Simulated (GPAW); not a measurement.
## Li2HN (R3m): G0W0 on several meshes in GPAW

Wanted: mesh dependence and cost of G0W0 for Li2HN (R3m).

Calculated with GPAW 26.7.0; LDA and many-body steps on it, plane waves.

Most raw output is cut from this account.

## Step 1: Set-up

The structure is trigonal, space group R3m (No. 160). Conventional cell: a = 3.603 Å, b = 3.603 Å, c = 9.097 Å, α = 90.00°, β = 90.00°, γ = 120.00°. Nearest to Li lie 1 H at 1.76 Å and 3 N at 2.09 Å. Nearest to Li lie 4 N at 2.07 to 2.29 Å and 3 H at 2.08 Å. H has 1 N at 1.03 Å and 4 Li at 1.76 to 2.08 Å nearest. Nearest to N lie 1 H at 1.03 Å and 7 Li at 2.07 to 2.29 Å. Farther neighbours and most contacts between anions are not listed.

As a file:

```xyz
4
Lattice="1.8016 1.0401 3.0323 -1.8016 1.0401 3.0323 0.0000 -2.0803 3.0323" Properties=species:S:1:pos:R:3 pbc="T T T"
Li    0.0000    0.0000    2.5673
Li    0.0000    0.0000    6.7977
H     0.0000    0.0000    0.8052
N     0.0000    0.0000    8.8698
```

The cell and positions are those that the Materials Project relaxed with its own functionals (PBE, PBE+U or r2SCAN), kept fixed.

## Step 2: Empty states on the mesh, 4×4×4 mesh, 228 bands

This step: GPAW 26.7.0; DFT, LDA, plane waves, PAW.

The sums over transitions need many empty states on a uniform mesh; this step solves for them.

File run.py:

```python
import json
import numpy as np
from gpaw.mpi import world
from gpaw import GPAW

calc = GPAW('gs.gpw').fixed_density(kpts={'size': (4, 4, 4), 'gamma': True},
    parallel={'domain': 1, 'band': 1},
    txt='nscf.txt')
calc.diagonalize_full_hamiltonian(nbands=228)
calc.write('full.gpw', mode='all')
res = {}
kpts = calc.get_ibz_k_points()
res['kpts'] = kpts
res['eigenvalues'] = [calc.get_eigenvalues(kpt=k) for k in range(len(kpts))]
res['n_electrons'] = calc.get_number_of_electrons()

if world.rank == 0:
    with open('result.json', 'w') as f:
        json.dump(res, f, default=lambda x: x.tolist())
```

Run with:

```console
mpirun -n 4 gpaw python run.py
```

Elapsed: 9.8 s, on 4 MPI ranks of Arm Neoverse V2, shared host; peak memory 1.1 GiB; 39 s of CPU time.

Numbers from this step:

```
gap                                                           : 2.419 eV
k of the valence top                                          : 0, 0, 0
k of the conduction bottom                                    : 0, 0, 0
least direct gap                                              : 2.419 eV
k points computed                                             : 13
lowest point of the top converged band, above the valence top : 192.5220 eV
```

On this mesh the gap is 2.419 eV.

## Step 3: 4×4×4

G0W0 replaces the xc potential by the self-energy, built once from these orbitals. Only a window of levels is corrected, while the sums run over the empty bands that the input names.

This step: G0W0 on LDA, plane waves, PAW.

File run.py:

```python
import json
import numpy as np
from gpaw.mpi import world
from gpaw.response.g0w0 import G0W0

gw = G0W0('full.gpw',
    filename='gw',
    kpts=[0],
    bands=(2, 6),
    ecut=60,
    nbands=35,
    integrate_gamma='WS',
    ppa=True)
gw.calculate()
res = {mode: {k: v for k, v in r.items() if k != 'sigma_eskwn'}
       for mode, r in gw.all_results.items()}

if world.rank == 0:
    with open('result.json', 'w') as f:
        json.dump(res, f, default=lambda x: x.tolist())
```

Run with:

```console
mpirun -n 4 gpaw python run.py
```

It took 7.8 s on 4 MPI ranks; peak memory 0.83 GiB; 31 s of CPU time.

This step gave:

```
G0W0 gap on the points computed              : 3.857 eV
least direct G0W0 gap on the computed points : 3.857 eV
Z at the valence top                         : 0.7789
Z at the conduction bottom                   : 0.8220
starting gap on the mesh                     : 2.419 eV
k of the valence top                         : 0, 0, 0
k of the conduction bottom                   : 0, 0, 0
```

The gap on the mesh goes from 2.42 eV to 3.86 eV, a correction of +1.44 eV.

## Step 4: Empty states on the mesh, 6×6×6 mesh, 45 bands

This step: DFT, LDA, plane waves, PAW.

File run.py:

```python
import json
import numpy as np
from gpaw.mpi import world
from gpaw import GPAW

calc = GPAW('gs.gpw').fixed_density(kpts={'size': (6, 6, 6), 'gamma': True},
    nbands=52,
    convergence={'bands': 45},
    txt='nscf.txt')
calc.write('full.gpw', mode='all')
res = {}
kpts = calc.get_ibz_k_points()
res['kpts'] = kpts
res['eigenvalues'] = [calc.get_eigenvalues(kpt=k) for k in range(len(kpts))]
res['n_electrons'] = calc.get_number_of_electrons()

if world.rank == 0:
    with open('result.json', 'w') as f:
        json.dump(res, f, default=lambda x: x.tolist())
```

Run with:

```console
mpirun -n 4 gpaw python run.py
```

Wall time 12 s (4 MPI ranks); peak memory 0.67 GiB.

Numbers from this step:

- gap: 2.419 eV
- k of the valence top: 0, 0, 0
- k of the conduction bottom: 0, 0, 0
- least direct gap: 2.419 eV
- k points computed: 32
- lowest point of the top converged band, above the valence top: 55.3769 eV

On this mesh the gap is 2.419 eV.

## Step 5: 6×6×6

This step: G0W0 on LDA, plane waves, PAW.

File run.py:

```python
import json
import numpy as np
from gpaw.mpi import world
from gpaw.response.g0w0 import G0W0

gw = G0W0('full.gpw',
    filename='gw',
    kpts=[0],
    bands=(2, 6),
    ecut=60,
    nbands=35,
    integrate_gamma='WS',
    ppa=True)
gw.calculate()
res = {mode: {k: v for k, v in r.items() if k != 'sigma_eskwn'}
       for mode, r in gw.all_results.items()}

if world.rank == 0:
    with open('result.json', 'w') as f:
        json.dump(res, f, default=lambda x: x.tolist())
```

Run with:

```console
mpirun -n 4 gpaw python run.py
```

Wall time 40 s (4 MPI ranks); peak memory 0.83 GiB; 2.6 min of CPU time.

This step gave:

| Property | Result |
| --- | --- |
| G0W0 gap on the points computed | 3.845 eV |
| least direct G0W0 gap on the computed points | 3.845 eV |
| Z at the valence top | 0.7793 |
| Z at the conduction bottom | 0.8232 |
| starting gap on the mesh | 2.419 eV |
| k of the valence top | 0, 0, 0 |
| k of the conduction bottom | 0, 0, 0 |

Against G0W0 in GPAW (4×4×4 mesh, 35 bands, screening to 60 eV, Godby-Needs plasmon pole), the gap moves by −0.012 eV.

## Step 6: The runs together

Times are wall times on 4 MPI ranks of Arm Neoverse V2, shared host, good to a factor of about two.

```
  run   mesh  bands  screening cutoff (eV)  DFT gap (eV)  gap on the mesh (eV)  direct (eV)   time
4×4×4  4×4×4     35                     60         2.419                 3.857        3.857  7.8 s
6×6×6  6×6×6     35                     60         2.419                 3.845        3.845   40 s
```

## Step 7: Outcome

| Item | Value |
| --- | --- |
| 4×4×4 | 3.857 eV |
| 6×6×6 | 3.845 eV |
| known limits | not at the basis limit; coarse k mesh |

**Reading.** 6×6×6: −0.012 eV against 4×4×4. Bands and cutoff are finite, so the gap is not at the basis limit. The miss can reach some tenths of an eV and take either sign; the mesh is an error of its own. These stock PAW sets were not made for GW. In the G0W0 runs levels were corrected at 1 k point alone, so a gap called «on the mesh» is the least over those, and an edge elsewhere would be missed. The 4×4×4 mesh is coarse for this cell, which bears on the long-range parts of exchange and screening.

[Paths, hosts, dates, memory and timing lines, banners, echoed tables and standing remarks are left out of the program output.]

[Logs are printed without paths, hosts, clocks, repeated set-up lines and the standing remarks that a program may print on its own settings, such as how far it seeks lower states.]

[Runs of the session that timed out or met a known fault of the program may be left out.]

[Hosts, paths, dates, database ids (printed as entryN), source tags and the programs' standing remarks are cut or masked in the printed files.]
